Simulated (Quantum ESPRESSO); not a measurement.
Consider Ca3SnO (Pm-3m).

```
CELL_PARAMETERS angstrom
4.83400 0.00000 0.00000
0.00000 4.83400 0.00000
0.00000 0.00000 4.83400
ATOMIC_POSITIONS crystal
Sn 0.00000 0.00000 0.00000
Ca 0.50000 0.50000 0.00000
Ca 0.50000 0.00000 0.50000
Ca 0.00000 0.50000 0.50000
O 0.50000 0.50000 0.50000
```

Absorber: atom 5, with 6 Ca at 2.42 Å (octahedral, site symmetry m-3m). Method: Quantum ESPRESSO XSpectra, LDA, excited-electron core hole (neutral cell), 10-atom cell with 6.8 Å between holes, 6×6×6 k points, dipole transitions, Lorentzian half width 0.3 eV up to 4 eV, rising linearly to 2.5 eV at 25 eV.

**Question.** What does the O K edge look like?

Main maxima up to 24 eV above the zero (height): 0.7 eV (1.74), 1.7 eV (1.49), 3.6 eV (2.61), 6.6 eV (1.07) and 19.6 eV (0.85). A K edge sees empty p states on the absorber. The total-energy difference is 534.97 eV. One term is added: -8.83 eV, since the hole is spin-paired here and a spin-polarised one costs that much less in the free atom (computed apart). The photon energy is then 526.14 eV. The functional leaves an error in such absolute values: in the free atom LDA prices this hole 4.1 eV below PBE (computed apart), and PBE is itself good to a few eV.

The O K spectrum (energy from the energy zero of the input (xe0, at the border of filled and empty states); intensity scaled to a mean of 1 over the first 20 eV; the points at xe0, where the cut of filled states can leave a spike, are interpolated):

| E (eV) | intensity |
| --- | --- |
| -2.00 | 0.07 |
| -1.25 | 0.12 |
| -0.50 | 0.28 |
| 0.25 | 1.32 |
| 1.00 | 1.69 |
| 1.75 | 1.49 |
| 2.50 | 0.89 |
| 3.25 | 1.84 |
| 4.00 | 2.42 |
| 4.75 | 1.90 |
| 5.50 | 0.84 |
| 6.25 | 1.00 |
| 7.00 | 0.94 |
| 7.75 | 0.69 |
| 8.50 | 0.57 |
| 9.25 | 0.59 |
| 10.00 | 0.61 |
| 10.75 | 0.63 |
| 11.50 | 0.66 |
| 12.25 | 0.74 |
| 13.00 | 0.81 |
| 13.75 | 0.84 |
| 14.50 | 0.84 |
| 15.25 | 0.82 |
| 16.00 | 0.81 |
| 16.75 | 0.80 |
| 17.50 | 0.80 |
| 18.25 | 0.81 |
| 19.00 | 0.84 |
| 19.75 | 0.85 |
| 20.50 | 0.84 |
| 21.25 | 0.81 |
| 22.00 | 0.79 |
| 22.75 | 0.76 |
| 23.50 | 0.74 |
| 24.25 | 0.73 |
| 25.00 | 0.72 |
| 25.75 | 0.71 |
| 26.50 | 0.71 |
| 27.25 | 0.71 |
| 28.00 | 0.71 |
| 28.75 | 0.71 |
| 29.50 | 0.70 |
| 30.25 | 0.68 |
| 31.00 | 0.66 |
| 31.75 | 0.63 |

The unit cell's mesh shows no gap over 0.35 eV. That is right for a metallic compound; for a small-gap or correlated insulator it would be the fault of the functional or of the assumed magnetic order, and the hole would be screened too well. The structure is a published determination, not relaxed.

Run times and hardware (LDA, Ca3SnO, cutoff 50 Ry), on shared hosts:

| program | run | atoms | k-mesh | core hole | hardware | wall time |
| --- | --- | --- | --- | --- | --- | --- |
| Quantum ESPRESSO's pw.x | SCF | 5 | 6×6×6 | – | 4 MPI ranks of Arm Neoverse V2 | 25 s |
| Quantum ESPRESSO's pw.x | SCF | 10 | 5×5×5 | XCH | 4 MPI ranks of Arm Neoverse V2 | 70 s |
| Quantum ESPRESSO's xspectra.x | a stored spectrum broadened anew | 10 | 6×6×6 | XCH | 1 thread of Arm Neoverse V2 | 2.7 s |

Each time is that of one step. Some steps read the files of earlier runs, which need not all be listed here.

[Banner, clock and machine lines of the logs are left out without a mark of their own.]

[Logs are printed without paths, hosts, clocks, repeated set-up lines and the standing remarks that a program may print on its own settings, such as how far it seeks lower states.]

[Hosts, paths, dates, database ids (printed as entryN), source tags and the programs' standing remarks are cut or masked in the printed files.]

[Lists of maxima count a maximum above −3 eV only where it reaches 4 % of the highest in the window and stands out from its surroundings by 2 % of it (1.5 % where it reaches 55 %); shoulders and weaker maxima are passed over, and of the rest the first, up to two pre-edge ones and the few strongest are named.]

[This study's Quantum ESPRESSO runs used version 7.5.]
